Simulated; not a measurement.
# 1,4-phenylene with thiolate ends, between Au (111) faces with adatoms

Aim: how well does this molecule conduct, and through which levels?

The experiment to be reproduced. STM junctions of 1,4-benzenedithiol between gold under a temperature difference gave a thermopower of +8.7 μV/K at room temperature (Reddy et al., Science (2007), as cited in arXiv:1509.02817). A mean conductance of 0.011 G0 was reported over several thousand break junctions of 1,4-benzenedithiol on gold, and other work gave 0.011 to 0.015 G0 (as cited in arXiv:0907.4674).

Program: an electronic-structure code. Level of theory: DFT PBE, plane waves, PAW; relaxation of a junction, electrodes held but for their tips, in the first sound run; inputs show where later runs differ. Results are calculated unless marked as measured.

### 1. Starting point

The cell holds 59 atoms: 47 Au, 2 S, 6 C and 4 H. Cell: a = 8.825 Å, b = 8.825 Å, c = 22.406 Å, α = 90.0°, β = 90.0°, γ = 60.0°. Electrodes: Au (111) 3x3 face with an adatom; the apex atoms were set 8.332 Å apart; the free molecule is Sc1ccc(S)cc1. Regions: lower lead, 28 atoms (28 Au); bridge, 12 atoms (2 S, 6 C and 4 H); upper lead, 19 atoms (19 Au). The structure is stacked along c, and the current runs across the ab planes.

### 2. Relaxing the junction

The bridge and the electrodes' tips relax, while 45 atoms stay at the lead's spacing, so that the ends still repeat as a lead.

input.yaml

```yaml
crystal:
  lattice:
    - [8.8246926292, 0.0, 0.0]
    - [4.4123463146, 7.6424079975, 0.0]
    - [0.0, 0.0, 22.4059468315]
  atoms:
    - { symbol: Au, position: [0.833333333, 0.833333333, 0.0] }
    - { symbol: Au, position: [0.833333333, 0.166666667, 0.0] }
    - { symbol: Au, position: [0.833333333, 0.5, 0.0] }
    - { symbol: Au, position: [0.166666667, 0.833333333, 0.0] }
    - { symbol: Au, position: [0.166666667, 0.166666667, 0.0] }
    - { symbol: Au, position: [0.166666667, 0.5, 0.0] }
    - { symbol: Au, position: [0.5, 0.833333333, 0.0] }
    - { symbol: Au, position: [0.5, 0.166666667, 0.0] }
    - { symbol: Au, position: [0.5, 0.5, 0.0] }
    - { symbol: Au, position: [0.944444444, 0.944444444, 0.107193735] }
    - { symbol: Au, position: [0.944444444, 0.277777778, 0.107193735] }
    - { symbol: Au, position: [0.944444444, 0.611111111, 0.107193735] }
    - { symbol: Au, position: [0.277777778, 0.944444444, 0.107193735] }
    - { symbol: Au, position: [0.277777778, 0.277777778, 0.107193735] }
    - { symbol: Au, position: [0.277777778, 0.611111111, 0.107193735] }
    - { symbol: Au, position: [0.611111111, 0.944444444, 0.107193735] }
    - { symbol: Au, position: [0.611111111, 0.277777778, 0.107193735] }
    - { symbol: Au, position: [0.611111111, 0.611111111, 0.107193735] }
    - { symbol: Au, position: [0.055555556, 0.055555556, 0.214387469] }
    - { symbol: Au, position: [0.055555556, 0.388888889, 0.214387469] }
    - { symbol: Au, position: [0.055555556, 0.722222222, 0.214387469] }
    - { symbol: Au, position: [0.388888889, 0.055555556, 0.214387469] }
    - { symbol: Au, position: [0.388888889, 0.388888889, 0.214387469] }
    - { symbol: Au, position: [0.388888889, 0.722222222, 0.214387469] }
    - { symbol: Au, position: [0.722222222, 0.055555556, 0.214387469] }
    - { symbol: Au, position: [0.722222222, 0.388888889, 0.214387469] }
    - { symbol: Au, position: [0.722222222, 0.722222222, 0.214387469] }
    - { symbol: Au, position: [0.5, 0.5, 0.314077643] }
    - { symbol: S, position: [0.380132975, 0.389228197, 0.38176615] }
    - { symbol: C, position: [0.44754037, 0.451761059, 0.447602934] }
    - { symbol: C, position: [0.608873903, 0.445239442, 0.450031934] }
    - { symbol: C, position: [0.660821576, 0.493851898, 0.502187216] }
    - { symbol: C, position: [0.55245733, 0.548241111, 0.552397063] }
    - { symbol: C, position: [0.391123817, 0.554762667, 0.549968071] }
    - { symbol: C, position: [0.339176196, 0.506150132, 0.497812798] }
    - { symbol: S, position: [0.619864737, 0.6107741, 0.618233831] }
    - { symbol: H, position: [0.696055352, 0.402073405, 0.411691917] }
    - { symbol: H, position: [0.786712601, 0.488358851, 0.503225656] }
    - { symbol: H, position: [0.303942232, 0.597928788, 0.588308105] }
    - { symbol: H, position: [0.213285322, 0.511642849, 0.496774405] }
    - { symbol: Au, position: [0.5, 0.5, 0.685922357] }
    - { symbol: Au, position: [0.277777778, 0.277777778, 0.785612531] }
    - { symbol: Au, position: [0.277777778, 0.611111111, 0.785612531] }
    - { symbol: Au, position: [0.277777778, 0.944444444, 0.785612531] }
    - { symbol: Au, position: [0.611111111, 0.277777778, 0.785612531] }
    - { symbol: Au, position: [0.611111111, 0.611111111, 0.785612531] }
    - { symbol: Au, position: [0.611111111, 0.944444444, 0.785612531] }
    - { symbol: Au, position: [0.944444444, 0.277777778, 0.785612531] }
    - { symbol: Au, position: [0.944444444, 0.611111111, 0.785612531] }
    - { symbol: Au, position: [0.944444444, 0.944444444, 0.785612531] }
    - { symbol: Au, position: [0.388888889, 0.388888889, 0.892806265] }
    - { symbol: Au, position: [0.388888889, 0.722222222, 0.892806265] }
    - { symbol: Au, position: [0.388888889, 0.055555556, 0.892806265] }
    - { symbol: Au, position: [0.722222222, 0.388888889, 0.892806265] }
    - { symbol: Au, position: [0.722222222, 0.722222222, 0.892806265] }
    - { symbol: Au, position: [0.722222222, 0.055555556, 0.892806265] }
    - { symbol: Au, position: [0.055555556, 0.388888889, 0.892806265] }
    - { symbol: Au, position: [0.055555556, 0.722222222, 0.892806265] }
    - { symbol: Au, position: [0.055555556, 0.055555556, 0.892806265] }
kpoints:
  mp_grid: { grid: [2, 2, 1] }
scf:
  occupations: { method: fermi_dirac, width: 0.1 }
hamiltonian:
  xc: pbe
relax:
  constraints:
    - { sites: [0, 1, 2, 3, 4, 5, 6, 7, 8, 9, 10, 11, 12, 13, 14, 15, 16, 17, 18, 19, 20, 21, 22, 23, 24, 25, 26, 41, 42, 43, 44, 45, 46, 47, 48, 49, 50, 51, 52, 53, 54, 55, 56, 57, 58] }
  f_tol: 0.05
  max_steps: 35
```

The run is started by

```sh
> dft run input.yaml --threads 16 --pin off --max-ram 32768MiB --backend cpu --events-out ev --progress --plain --runs-dir out
```

Numbers of over 12 decimals in the logs are rounded to 6 here.

Output:

```text
Warning: the atoms were moved onto the symmetric positions of the space group found under crystal.symmetry.tolerance 1.0e-5 (fractional; no operation is sought that the atoms, as they stand in a round, miss by more than twice it, and no atom is moved by as much as it), and the run uses the moved positions. Before a round's move an operation carried an atom to 1.65e-5 Å from where it should land, the largest such dist [...]
Engine: dft, aarch64-unknown-linux-gnu
Pseudopotentials: kind: paw
Pseudopotential: Au, paw, valence charge 19, recommended cutoff 420 eV (normal), Au.paw
Pseudopotential: S, paw, valence charge 6, recommended cutoff 420 eV (normal), S.paw
Pseudopotential: C, paw, valence charge 4, recommended cutoff 420 eV (normal), C.paw
Pseudopotential: H, paw, valence charge 1, recommended cutoff 420 eV (normal), H.paw
Functional definition: PBE
  parameter kappa = 0.804
  parameter beta = 0.066725
  exchange = pbe_x(kappa = kappa, mu = beta*pi^2/3)
  correlation = pbe_c(beta = beta)
Crystal: 59 atoms, lattice volume = 1511.100 Å³
Basis set: ecut = 420 eV, 29517 PW (Γ), exchange–correlation on 120×120×300 points (8 copies of the dense FFT grid, shifted against one another)
Bands: 560, of which v1, the nominal top of the filled ones, is band 467 counted from 1 (466 counted from 0)
Symmetry: 2 space group operations
Space group: P-1 (ITA 2), of the structure as read, at distance tolerance 1.1e-4 Å
k-points: 4
Non-local potential: Au, projectors of the file, l = 0: 3, l = 1: 2, l = 2: 2, l = 3: 1
Non-local potential: S, projectors of the file, l = 0: 2, l = 1: 2, l = 2: 2
Non-local potential: C, projectors of the file, l = 0: 2, l = 1: 2, l = 2: 1
Non-local potential: H, projectors of the file, l = 0: 2, l = 1: 1
PAW form: soft (Blöchl's): semilocal exchange-correlation on the pseudo side does not see the compensation charge
PAW one-centre angular grid: Au, 590 points (default); XC on 64 Gauss nodes
PAW one-centre angular grid: S, 110 points (default); XC on 64 Gauss nodes
PAW one-centre angular grid: C, 110 points (default); XC on 64 Gauss nodes
PAW one-centre angular grid: H, 110 points (default); XC on 64 Gauss nodes
Initial density: superposition of atomic densities (neutral atoms: chi_scale 0, normalization atom), corrected by the library's trained network
Initial wavefunctions: pseudopotential atomic-orbital guess
Functional: x = pbe(κ = 0.804, μ = 0.219515), c = pbe(β = 0.066725)
SCF iter   1: F=—  HF=-621383.126445 eV  |F-HF|=—  |Δ(HF+E_count)|=         —  Δρ=4.44e-3  dr2=5.54e0  ethr=1.77e-3  ⟨swp⟩=6.0  Hψ=8563  notcnv=0  defer=102
preconditioner: auto → LDOS  [metal: Δε(μ)=0.012 eV  Ē_g=8.912 eV  σ=0.100 eV  W_gap=0.03  n_scr=412 (ndim 8)  ℏωp=22.5 eV  f_vac=0.336  D(μ)=34.69/eV (n_scr^D=212)  β→1.0]
SCF iter   2: F=—  HF=-621382.934349 eV  |F-HF|=—  |Δ(HF+E_count)|=   1.92e-1  Δρ=3.15e-3  dr2=5.16e-1  ethr=5.93e-4  ⟨swp⟩=2.0  Hψ=2599  notcnv=0  defer=245
SCF iter   3: F=—  HF=-621382.890036 eV  |F-HF|=—  |Δ(HF+E_count)|=   4.43e-2  Δρ=7.72e-4  dr2=9.68e-2  ethr=5.53e-5  ⟨swp⟩=2.0  Hψ=3559  notcnv=0  defer=240
SCF iter   4: F=—  HF=-621382.885276 eV  |F-HF|=—  |Δ(HF+E_count)|=   4.76e-3  Δρ=2.91e-4  dr2=1.07e-2  ethr=1.04e-5  ⟨swp⟩=2.0  Hψ=2977  notcnv=0  defer=235
SCF iter   5: F=—  HF=-621382.885409 eV  |F-HF|=—  |Δ(HF+E_count)|=   1.34e-4  Δρ=1.28e-4  dr2=1.21e-3  ethr=1.15e-6  ⟨swp⟩=2.0  Hψ=3094  notcnv=0  defer=235
SCF iter   6: F=—  HF=-621382.885271 eV  |F-HF|=—  |Δ(HF+E_count)|=   1.38e-4  Δρ=4.90e-5  dr2=1.24e-4  ethr=1.29e-7  ⟨swp⟩=2.0  Hψ=3160  notcnv=0  defer=235
SCF iter   7: F=-621382.885219 eV  HF=-621382.885250 eV  |F-HF|=3.14e-5  |Δ(HF+E_count)|=   2.05e-5  Δρ=1.82e-5  dr2=3.38e-5  ethr=6.70e-9  ⟨swp⟩=3.0  Hψ=8093  notcnv=0
SCF 1 converged in 7 iterations: F = -621382.885219 eV  dr2 = 3.38e-5
  greatest PAW one-centre occupation: 1.000 electrons in one spin orbital (limit 2), on the Au atom at site 44 (counted from 0), in its partial waves of l = 0
relax step   1: F+E_penalty+E_count = -621382.88521902 eV  Δ(F+E_penalty+E_count) = +0.000e0 eV  max|allowed force component| = 8.651e-1 eV/Å  Δτ_max = 0.0000 Å  (7 SCF iters, dr2 threshold 6.25e-5 eV, accepted)
Initial density: handed on by an earlier stage of this run
Initial wavefunctions: those handed on with the density
iter 1 solved again at ethr=3.68e-5 eV; its pass at ethr=3.10e-3 eV (dr2=3.43e-1 eV) is discarded
SCF iter   1: F=—  HF=-621383.083457 eV  |F-HF|=—  |Δ(HF+E_count)|=         —  Δρ=4.68e-3  dr2=2.86e-1  ethr=3.68e-5  ⟨swp⟩=2.0  Hψ=8191  notcnv=0  defer=249
preconditioner: auto → LDOS  [metal: Δε(μ)=0.077 eV  Ē_g=9.001 eV  σ=0.100 eV  W_gap=0.19  n_scr=412 (ndim 8)  ℏωp=22.5 eV  f_vac=0.338  D(μ)=30.92/eV (n_scr^D=186)  β→1.0]
SCF iter   2: F=—  HF=-621383.055982 eV  |F-HF|=—  |Δ(HF+E_count)|=   2.75e-2  Δρ=2.02e-3  dr2=1.02e-1  ethr=3.06e-5  ⟨swp⟩=2.8  Hψ=3799  notcnv=0  defer=249
SCF iter   3: F=—  HF=-621383.028690 eV  |F-HF|=—  |Δ(HF+E_count)|=   2.73e-2  Δρ=6.66e-4  dr2=1.22e-2  ethr=1.09e-5  ⟨swp⟩=2.8  Hψ=3686  notcnv=0  defer=249
SCF iter   4: F=—  HF=-621383.026423 eV  |F-HF|=—  |Δ(HF+E_count)|=   2.27e-3  Δρ=1.73e-4  dr2=6.74e-4  ethr=1.31e-6  ⟨swp⟩=2.0  Hψ=3497  notcnv=0  defer=249
SCF iter   5: F=—  HF=-621383.026279 eV  |F-HF|=—  |Δ(HF+E_count)|=   1.44e-4  Δρ=4.07e-5  dr2=6.98e-5  ethr=7.22e-8  ⟨swp⟩=2.8  Hψ=3808  notcnv=0  defer=249
SCF iter   6: F=-621383.026269 eV  HF=-621383.026274 eV  |F-HF|=5.04e-6  |Δ(HF+E_count)|=   5.05e-6  Δρ=1.63e-5  dr2=6.98e-6  ethr=5.01e-9  ⟨swp⟩=4.0  Hψ=6906  notcnv=0
SCF 2 converged in 6 iterations: F = -621383.026269 eV  dr2 = 6.98e-6
  greatest PAW one-centre occupation: 1.000 electrons in one spin orbital (limit 2), on the Au atom at site 4 (counted from 0), in its partial waves of l = 0
relax step   2: F+E_penalty+E_count = -621383.02626870 eV  Δ(F+E_penalty+E_count) = -1.410e-1 eV  max|allowed force component| = 8.540e-1 eV/Å  Δτ_max = 0.1937 Å  (6 SCF iters, dr2 threshold 4.68e-5 eV, accepted)
SCF iter   1: F=—  HF=-621383.120933 eV  |F-HF|=—  |Δ(HF+E_count)|=         —  Δρ=2.81e-3  dr2=7.51e-2  ethr=7.27e-5  ⟨swp⟩=3.8  Hψ=5043  notcnv=0  defer=270
preconditioner: auto → LDOS  [metal: Δε(μ)=0.099 eV  Ē_g=9.002 eV  σ=0.100 eV  W_gap=0.23  n_scr=412 (ndim 8)  ℏωp=22.5 eV  f_vac=0.338  D(μ)=31.03/eV (n_scr^D=186)  β→1.0]
SCF iter   2: F=—  HF=-621383.112547 eV  |F-HF|=—  |Δ(HF+E_count)|=   8.39e-3  Δρ=1.05e-3  dr2=2.51e-2  ethr=8.05e-6  ⟨swp⟩=3.0  Hψ=4711  notcnv=0  defer=270
SCF iter   3: F=—  HF=-621383.104755 eV  |F-HF|=—  |Δ(HF+E_count)|=   7.79e-3  Δρ=2.35e-4  dr2=1.23e-3  ethr=2.69e-6  ⟨swp⟩=3.0  Hψ=4012  notcnv=0  defer=270
[...]
E sigma→0 (E₀):  -621382.639319 eV
Entropy (-TS):   -0.977240 eV (-16.563 meV/atom)
Fermi energy:    9.235796 eV
--- Per-component energies (eV) ---
  E_band       = -19518.109088
  E_kinetic    = 29192.734379
  E_local      = -760753.891286  (includes V_loc(G=0)·N_el)
  E_nonlocal   = 3725.365655
  E_hartree    = 369420.088650
  E_xc         = -11200.050548
  E_vxc        = -13464.741531  (∫ρ·V_xc dr)
  E_paw        = -458019.560658  (= ΣΔE_a)
  E_vpaw       = -17057.791223  (= ΣTr[D̂ρ^β])
  E_aug_tail   = 0.060093  (compensation charges beyond the density's cutoff)
  E_ewald      = 206253.103016
  E_smearing   = -0.977240  (= −TS)
  E_closure    = -0.000000  (closes the sum)
  Σ components = -621383.127939   (vs F -621383.127939, Δ=0.00e0)
--- Forces (eV/Å), atoms counted from 1 ---
  atom   1  Au    -0.01264301    -0.00435011    -0.01911553
  atom   2  Au    -0.00304954    -0.00021008     0.00323886
  atom   3  Au     0.01495564     0.00129982     0.00649384
  atom   4  Au     0.00304954     0.00021008    -0.00323886
  atom   5  Au     0.01264301     0.00435011     0.01911553
  atom   6  Au    -0.01495564    -0.00129982    -0.00649384
  atom   7  Au     0.01030872     0.02084343     0.00474407
  atom   8  Au    -0.01030872    -0.02084343    -0.00474407
  atom   9  Au     0.00000000     0.00000000     0.00000000
  atom  10  Au     0.00524992    -0.00861608    -0.23712201
  atom  11  Au    -0.06821071     0.02326712    -0.17845129
  atom  12  Au    -0.00756437     0.02549451    -0.22077220
  atom  13  Au    -0.01389032    -0.07343737    -0.16382379
  atom  14  Au     0.07648475     0.04346525    -0.14742989
  atom  15  Au     0.01223485     0.00058414    -0.31214768
  atom  16  Au     0.00671909    -0.02411945    -0.21412853
  atom  17  Au     0.00259606     0.01967688    -0.29465997
  atom  18  Au    -0.00774504    -0.00217918    -0.33717648
  atom  19  Au    -0.00432619     0.00434429     0.07109564
  atom  20  Au    -0.00040037    -0.01058634     0.10497580
  atom  21  Au    -0.11301349     0.07119606     0.10505277
  atom  22  Au    -0.00417858     0.00823763     0.08893293
  atom  23  Au    -0.60127540    -0.31968844    -0.38418872
  atom  24  Au     0.13901375     0.28448827     0.24308559
  atom  25  Au     0.00913888    -0.15241038     0.09027022
  atom  26  Au     0.38093219    -0.03468843     0.15151658
  atom  27  Au     0.04390933     0.02374189     0.15767079
  atom  28  Au    -0.00189473    -0.00201700     0.00395387
  atom  29  S      0.00104976     0.00274855    -0.00121322
  atom  30  C      0.00416081     0.00550031     0.01490328
  atom  31  C     -0.00744576    -0.00789941    -0.02204730
  atom  32  C      0.00963424     0.00736565     0.02116097
  atom  33  C     -0.00416081    -0.00550031    -0.01490328
  atom  34  C      0.00744576     0.00789941     0.02204730
  atom  35  C     -0.00963424    -0.00736565    -0.02116097
  atom  36  S     -0.00104976    -0.00274855     0.00121322
  atom  37  H     -0.01932918     0.01548484     0.02550535
  atom  38  H     -0.02858627     0.00331650    -0.00144717
  atom  39  H      0.01932918    -0.01548484    -0.02550535
  atom  40  H      0.02858627    -0.00331650     0.00144717
[...]
atom  48  Au     0.11301349    -0.07119606    -0.10505277
  atom  49  Au     0.00040037     0.01058634    -0.10497580
  atom  50  Au     0.00432619    -0.00434429    -0.07109564
  atom  51  Au     0.00774504     0.00217918     0.33717648
  atom  52  Au    -0.00259606    -0.01967688     0.29465997
  atom  53  Au    -0.00671909     0.02411945     0.21412853
  atom  54  Au    -0.01223485    -0.00058414     0.31214768
  atom  55  Au    -0.07648475    -0.04346525     0.14742989
  atom  56  Au     0.01389032     0.07343737     0.16382379
  atom  57  Au     0.00756437    -0.02549451     0.22077220
  atom  58  Au     0.06821071    -0.02326712     0.17845129
  atom  59  Au    -0.00524992     0.00861608     0.23712201
  max |Σ_I F_I| component: 2.50e-16 eV/Å
--- Relaxed structure (9 steps of the walk, 9 accepted, 0 SCFs on fresh bases) ---
  F+E_penalty+E_count = -621383.12793936 eV   max|allowed force component| = 2.859e-2 eV/Å
  atoms:
    - { symbol: Au, position: [0.833333333, 0.833333, -4.9513124195726836e-17] }
    - { symbol: Au, position: [0.833333333, 0.166667, -4.9513124195726836e-17] }
    - { symbol: Au, position: [0.833333, 0.500000, -4.9513124195726836e-17] }
    - { symbol: Au, position: [0.166666667, 0.833333, -4.9513124195726836e-17] }
    - { symbol: Au, position: [0.166667, 0.166667, -4.9513124195726836e-17] }
    - { symbol: Au, position: [0.166667, 0.500000, -4.9513124195726836e-17] }
    - { symbol: Au, position: [0.500000, 0.833333, -4.9513124195726836e-17] }
    - { symbol: Au, position: [0.5, 0.166667, -4.9513124195726836e-17] }
    - { symbol: Au, position: [0.500000, 0.500000, -4.9513124195726836e-17] }
    - { symbol: Au, position: [0.944444444, 0.944444, 0.107194] }
    - { symbol: Au, position: [0.944444, 0.277778, 0.107194] }
    - { symbol: Au, position: [0.944444, 0.611111111, 0.107194] }
    - { symbol: Au, position: [0.277778, 0.944444, 0.107194] }
    - { symbol: Au, position: [0.277777778, 0.277778, 0.107194] }
    - { symbol: Au, position: [0.277778, 0.611111111, 0.107194] }
    - { symbol: Au, position: [0.611111, 0.944444, 0.107194] }
    - { symbol: Au, position: [0.611111111, 0.277778, 0.107194] }
    - { symbol: Au, position: [0.611111111, 0.611111111, 0.107194] }
    - { symbol: Au, position: [0.055556, 0.055556, 0.214387] }
    - { symbol: Au, position: [0.055556, 0.388889, 0.214387] }
    - { symbol: Au, position: [0.055556, 0.722222, 0.214387] }
    - { symbol: Au, position: [0.388889, 0.055556, 0.214387] }
    - { symbol: Au, position: [0.388889, 0.388889, 0.214387] }
    - { symbol: Au, position: [0.388889, 0.722222, 0.214387] }
    - { symbol: Au, position: [0.722222222, 0.055556, 0.214387] }
    - { symbol: Au, position: [0.722222, 0.388889, 0.214387] }
    - { symbol: Au, position: [0.722222, 0.722222, 0.214387] }
    - { symbol: Au, position: [0.494382, 0.494293, 0.309725] }
    - { symbol: S, position: [0.396248, 0.379559, 0.382635] }
    - { symbol: C, position: [0.455243, 0.445825, 0.447290] }
    - { symbol: C, position: [0.626394, 0.417804, 0.455387] }
    - { symbol: C, position: [0.670343, 0.471521, 0.507130] }
    - { symbol: C, position: [0.544757, 0.554175, 0.552710] }
    - { symbol: C, position: [0.373606, 0.582196, 0.544613] }
    - { symbol: C, position: [0.329657, 0.528479, 0.492870] }
    - { symbol: S, position: [0.603752, 0.620441, 0.617365] }
    - { symbol: H, position: [0.723481, 0.351751, 0.420350] }
    - { symbol: H, position: [0.802681, 0.448449, 0.513743] }
    - { symbol: H, position: [0.276519, 0.648249, 0.579650] }
    - { symbol: H, position: [0.197319, 0.551551, 0.486257] }
    - { symbol: Au, position: [0.505618, 0.505707, 0.690275] }
    - { symbol: Au, position: [0.277777778, 0.277778, 0.785613] }
    - { symbol: Au, position: [0.277778, 0.611111111, 0.785613] }
    - { symbol: Au, position: [0.277778, 0.944444, 0.785613] }
    - { symbol: Au, position: [0.611111111, 0.277778, 0.785613] }
    - { symbol: Au, position: [0.611111111, 0.611111111, 0.785613] }
    - { symbol: Au, position: [0.611111, 0.944444, 0.785613] }
    - { symbol: Au, position: [0.944444, 0.277778, 0.785613] }
    - { symbol: Au, position: [0.944444, 0.611111111, 0.785613] }
    - { symbol: Au, position: [0.944444444, 0.944444, 0.785613] }
    - { symbol: Au, position: [0.388889, 0.388889, 0.892806265] }
    - { symbol: Au, position: [0.388889, 0.722222, 0.892806265] }
    - { symbol: Au, position: [0.388889, 0.055556, 0.892806265] }
    - { symbol: Au, position: [0.722222, 0.388889, 0.892806265] }
    - { symbol: Au, position: [0.722222, 0.722222, 0.892806265] }
    - { symbol: Au, position: [0.722222222, 0.055556, 0.892806265] }
    - { symbol: Au, position: [0.055556, 0.388889, 0.892806265] }
    - { symbol: Au, position: [0.055556, 0.722222, 0.892806265] }
    - { symbol: Au, position: [0.055556, 0.055556, 0.892806265] }
[key lines of the parts left out:]
SCF converged after 6 iterations
Free energy (F): -621383.127939 eV
```

Run time: 4.8 min. Hardware: 16 threads of Arm Neoverse N1, shared host; peak memory 12 GiB; 73 min of CPU time.

This run has no spin polarisation although its electron count is odd.

(Continued in part 2 of 3.)

[Logs are printed without paths, hosts, clocks, repeated set-up lines and the standing remarks that a program may print on its own settings, such as how far it seeks lower states.]

[Hosts, paths, dates, database ids (printed as entryN), source tags and the programs' standing remarks are cut or masked in the printed files.]
